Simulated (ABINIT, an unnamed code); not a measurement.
# ZrSe2 (P-3m1): G0W0 with ABINIT, start to end, part 3 of 3

Wanted: ground state, empty states, screening and self-energy for ZrSe2 (P-3m1).

ABINIT 10.8.3; PBE and many-body steps on it, plane waves. Known limits of the many-body steps: not at the basis limit; exchange with frozen shells missing; mesh may overstate the screening; no spin-orbit coupling; coarse k mesh.

So far. Step 4 (Empty states on the mesh, 3×3×2 mesh, 515 bands): On this mesh the gap is 0.472 eV. The earlier step found 0.190 eV, so this mesh misses an edge. Step 5 (Screening, 3×3×2 mesh, 507 bands, screening to 272.1 eV): Local fields lower ε∞ by 13 %. On a Γ-centred mesh this coarse the value itself is usually too large, while a short band sum pulls it down.

## 6. Self-energy, 3×3×2 mesh, 507 bands, screening to 272.1 eV

The self-energy is evaluated for the states that the input lists, and the levels follow from it, in one-shot runs by the linearised quasiparticle equation.

This step: G0W0 on PBE, plane waves, norm-conserving pseudopotentials.

Input file run.abi:

```
acell 3*1.0 Angstrom
rprim 
  3.765999999623 0.000000000087 0.000000000000
  -1.882999999887 3.261451670282 0.000000000000
  0.000000000000 0.000000000000 6.150000000000
ntypat 2
znucl 40 34
natom 3
typat 1 2 2
xred 
  -0.000000000000 -0.000000000000 0.000000000000
  0.666666666667 0.333333333333 0.741954167904
  0.333333333333 0.666666666667 0.258045832096
pp_dirpath "pseudos"
pseudos "Zr.upf, Se.upf"
ecut 39
ngkpt 3 3 2
nshiftk 1
shiftk 0 0 0
kptopt 1
chksymbreak 0
istwfk *1
occopt 1
irdwfk 1
optdriver 4
nband 507
gwcalctyp 0
ecutsigx 39
symsigma 1
nkptgw 2
kptgw 
  0.0000000000 0.0000000000 0.0000000000
  0.3333333333 0.0000000000 0.5000000000
bdgw 
  20 24
  21 24
ecuteps 10
irdscr 1
ppmodel 1
indata_prefix "in"
outdata_prefix "out"
tmpdata_prefix "tmp"
```

On the command line:

```sh
> OMP_NUM_THREADS=1 mpirun -n 8 abinit run.abi > log
```

Numbers of over 12 decimals in the logs are rounded to 6 here.

The log of the run:

```text
.Version 10.8.3 of ABINIT. v10.8.2 released Aug 2026.

 Symmetries : space group P-3 m 1 (#164); Bravais hP (primitive hexag.)
[... echo of the input left out ...]
== DATASET  1 ==================================================================
-   mpi_nproc: 8, omp_nthreads: 1 (-1 if OMP is not activated)

--- !DatasetInfo
iteration_state: {dtset: 1, }
dimensions: {natom: 3, nkpt: 6, mband: 507, nsppol: 1, nspinor: 1, nspden: 1, mpw: 5958, }
cutoff_energies: {ecut:  39.0, pawecutdg:  -1.0, }
electrons: {nelect:   4.40000000E+01, charge:   0.00000000E+00, occopt:   1.00000000E+00, tsmear:   1.00000000E-02, }

 SIGMA: Calculation of the GW corrections

 Based on a program developped by R.W. Godby, V. Olevano, G. Onida, and L. Reining.
 Incorporated in ABINIT by V. Olevano, G.-M. Rignanese, and M. Torrent.
.Using double precision arithmetic ; gwpc =  8

[... cell and pseudopotentials left out ...]
--------------------------------------------------------------------------------

 ==== K-mesh for the wavefunctions ====
 Number of points in the irreducible wedge :     6
[... list of points left out ...]
 Together with 12 symmetry operations and time-reversal symmetry
 yields    18 points in the full Brillouin Zone.

 ==== Q-mesh for screening function ====
 Number of points in the irreducible wedge :     6
[... list of points left out ...]
 Together with 12 symmetry operations and time-reversal symmetry
 yields    18 points in the full Brillouin Zone.

 vcoul_init : cutoff-mode = AUXILIARY_FUNCTION
 q-points for optical limit:   1
     1)      0.000010    0.000020    0.000030
 setmesh: FFT mesh size selected  =    36x   36x   72
          total number of points  =        93312

 Number of electrons calculated from density =   44.0000; Expected =   44.0000
 average of density, n =  0.086316
 r_s =    1.4037
 omega_plasma =   28.3400 [eV]

 === KS Band Gaps ===
  >>>> For spin  1
   Minimum direct gap =   1.0175 [eV], located at k-point      :   0.0000  0.0000  0.0000
   Fundamental gap    =   0.4718 [eV], Top of valence bands at :   0.0000  0.0000  0.0000
                                       Bottom of conduction at :   0.3333  0.0000  0.5000
 SIGMA fundamental parameters:
 PLASMON POLE MODEL  1
 number of plane-waves for SigmaX                 5907
 number of plane-waves for SigmaC and W            761
 number of plane-waves for wavefunctions          5907
 number of bands                                   507
 number of independent spin polarizations            1
 number of spinorial components                      1
 number of k-points in IBZ                           6
 number of q-points in IBZ                           6
 number of symmetry operations                      12
 number of k-points in BZ                           18
 number of q-points in BZ                           18
 number of frequencies for dSigma/dE                 9
 frequency step for dSigma/dE [eV]                0.25
 number of omega for Sigma on real axis              0
 max omega for Sigma on real axis  [eV]           0.00
 zcut for avoiding poles [eV]                     0.10

 EPSILON^-1 parameters (SCR file):
 dimension of the eps^-1 matrix on file            761
 dimension of the eps^-1 matrix used               761
 number of plane-waves for wavefunctions          5907
 number of bands                                   507
 number of q-points in IBZ                           6
 number of frequencies                               2
 number of real frequencies                          1
 number of imag frequencies                          1

 matrix elements of self-energy operator (all in [eV])

 Perturbative Calculation

--- !SelfEnergy_ee
iteration_state: {dtset: 1, }
kpoint     : [   0.000,    0.000,    0.000, ]
spin       : 1
KS_gap     :    1.017
QP_gap     :    2.496
Delta_QP_KS:    1.478
data: !SigmaeeData |
     Band     E0 <VxcDFT>   SigX SigC(E0)      Z dSigC/dE  Sig(E)    E-E0       E
       20   5.323 -14.283 -17.553   1.699   0.788  -0.270 -15.520  -1.237   4.085
       21   5.323 -14.283 -17.553   1.699   0.788  -0.270 -15.520  -1.237   4.085
       22   5.361 -14.154 -17.165   1.513   0.788  -0.270 -15.334  -1.179   4.182
       23   6.379 -13.953  -8.204  -5.366   0.780  -0.283 -13.654   0.299   6.678
       24   6.379 -13.953  -8.204  -5.366   0.780  -0.283 -13.654   0.299   6.678

--- !SelfEnergy_ee
iteration_state: {dtset: 1, }
kpoint     : [   0.333,    0.000,    0.500, ]
spin       : 1
KS_gap     :    1.575
QP_gap     :    2.745
Delta_QP_KS:    1.170
data: !SigmaeeData |
     Band     E0 <VxcDFT>   SigX SigC(E0)      Z dSigC/dE  Sig(E)    E-E0       E
       21   4.146 -13.339 -16.552   1.801   0.783  -0.276 -14.445  -1.106   3.040
       22   4.258 -13.675 -16.777   1.709   0.784  -0.276 -14.767  -1.093   3.165
       23   5.833 -13.008  -8.243  -4.667   0.787  -0.270 -12.931   0.077   5.910
       24   7.752 -14.875  -8.837  -5.748   0.765  -0.307 -14.654   0.221   7.974

== END DATASET(S) ==============================================================
================================================================================

 -outvars: echo values of variables after computation  --------
           etotal      0.0000000000E+00
            nband         507
             nkpt           6
          spgroup         164
 [... the other variables as echoed above ...]

 Calculation completed.
```

Numbers from this step:

```
G0W0 gap on the points computed              : 1.728 eV
starting gap on the mesh                     : 0.4718 eV
k of the valence top                         : 0, 0, 0
k of the conduction bottom                   : 0.3333, 0, 0.5
Z at the valence top                         : 0.788
Z at the conduction bottom                   : 0.787
least direct G0W0 gap on the computed points : 2.496 eV
```

The gap on the mesh goes from 0.47 eV to 1.73 eV, a correction of +1.26 eV. The start differs from the 0.19 eV found before because the two sample other k points.

Limits: finite bands, cutoff and mesh; exchange with frozen shells missing; no spin-orbit coupling; coarse k mesh. v1 is the top filled band, c1 the lowest empty one. The levels before and after the correction (eV, zero at the valence-band top of each column):

|  | conduction bottom | valence top |
| --- | --- | --- |
| Kohn-Sham | 0.47 | 0.00 |
| G0W0 | 1.73 | 0.00 |

|  | level | energy (eV) |
| --- | --- | --- |
| Kohn-Sham | Γ v3-v2 | -0.039 |
| Kohn-Sham | Γ v1 | 0.000 |
| Kohn-Sham | Γ c1-c2 | 1.017 |
| Kohn-Sham | (0.333 0 0.5) v2 | -1.216 |
| Kohn-Sham | (0.333 0 0.5) v1 | -1.104 |
| Kohn-Sham | (0.333 0 0.5) c1 | 0.472 |
| Kohn-Sham | (0.333 0 0.5) c2 | 2.391 |
| G0W0 | Γ v3-v2 | -0.097 |
| G0W0 | Γ v1 | 0.000 |
| G0W0 | Γ c1-c2 | 2.496 |
| G0W0 | (0.333 0 0.5) v2 | -1.142 |
| G0W0 | (0.333 0 0.5) v1 | -1.017 |
| G0W0 | (0.333 0 0.5) c1 | 1.728 |
| G0W0 | (0.333 0 0.5) c2 | 3.792 |

## 8. What came out

- PBE gap: 0.19 eV, indirect
- G0W0 gap on the mesh: 1.73 eV
- G0W0 gap over the zone (rigid shift): 1.45 eV
- GW settings: 3×3×2 mesh, 507 bands, screening to 272.1 eV, Godby-Needs plasmon pole
- known limits: not at the basis limit; exchange with frozen shells missing; mesh may overstate the screening; no spin-orbit coupling; coarse k mesh

What this shows: G0W0 moves the gap on the mesh from 0.47 eV to 1.73 eV (+1.26 eV), with Z of 0.79 and 0.79 at the edges. The mesh misses the band edges by 0.28 eV in all; a rigid shift gives 1.45 eV for the zone. Local fields lower the RPA ε∞ on this mesh from 38.28 to 33.15; a Γ-centred mesh this coarse tends to raise both, most where the direct gap is narrow, while a short band sum lowers them. Only 2 of the mesh's irreducible points were corrected, so a valley elsewhere could overtake. Against experiment, by G0W0@PBE: the gap of 1.45 eV lies +0.25 eV from the measured 1.2 eV (indirect, quoted 2022). The calculation has static nuclei and no excitons; a measured gap holds zero-point and thermal motion, which mostly lowers it. Bands and cutoff are finite, so the gap is not at the basis limit. The miss can reach some tenths of an eV and take either sign; the mesh is an error of its own. In the G0W0 run levels were corrected at 2 k points alone, so a gap called «on the mesh» is the least over those, and an edge elsewhere would be missed. A denser mesh or path gives a starting gap of 0.19 eV: the GW mesh misses a band edge, so its gaps are not the fundamental one. The 3×3×2 mesh is coarse for this cell, which bears on the long-range parts of exchange and screening. The norm-conserving file of at least one element keeps a d shell over frozen s and p shells of the same row. Exchange with those shells is missing from the self-energy, an error of 0.3 to 0.9 eV in cases checked, whose sign depends on which edge lies on those atoms. The RPA ε∞ on this mesh reaches over 25; with a narrow direct gap a coarse mesh can overstate it, and the correction is then too small. The many-body steps are scalar-relativistic: spin-orbit coupling is not in them.

[Paths, hosts, dates, memory and timing lines, banners, echoed tables and standing remarks are left out of the program output.]

[Logs are printed without paths, hosts, clocks, repeated set-up lines and the standing remarks that a program may print on its own settings, such as how far it seeks lower states.]

[Runs of the session that timed out or met a known fault of the program may be left out.]

[Hosts, paths, dates, database ids (printed as entryN), source tags and the programs' standing remarks are cut or masked in the printed files.]

[G0W0 gaps are taken among the corrected bands and points alone; a level outside them can change the order at an edge.]

[Where the unnamed code stands beside ABINIT at settings called matched, ABINIT's density can come from a denser mesh and the files from another edition; pairs whose starting gaps differed by over 0.03 eV were left out, so agreement reads better than it is.]
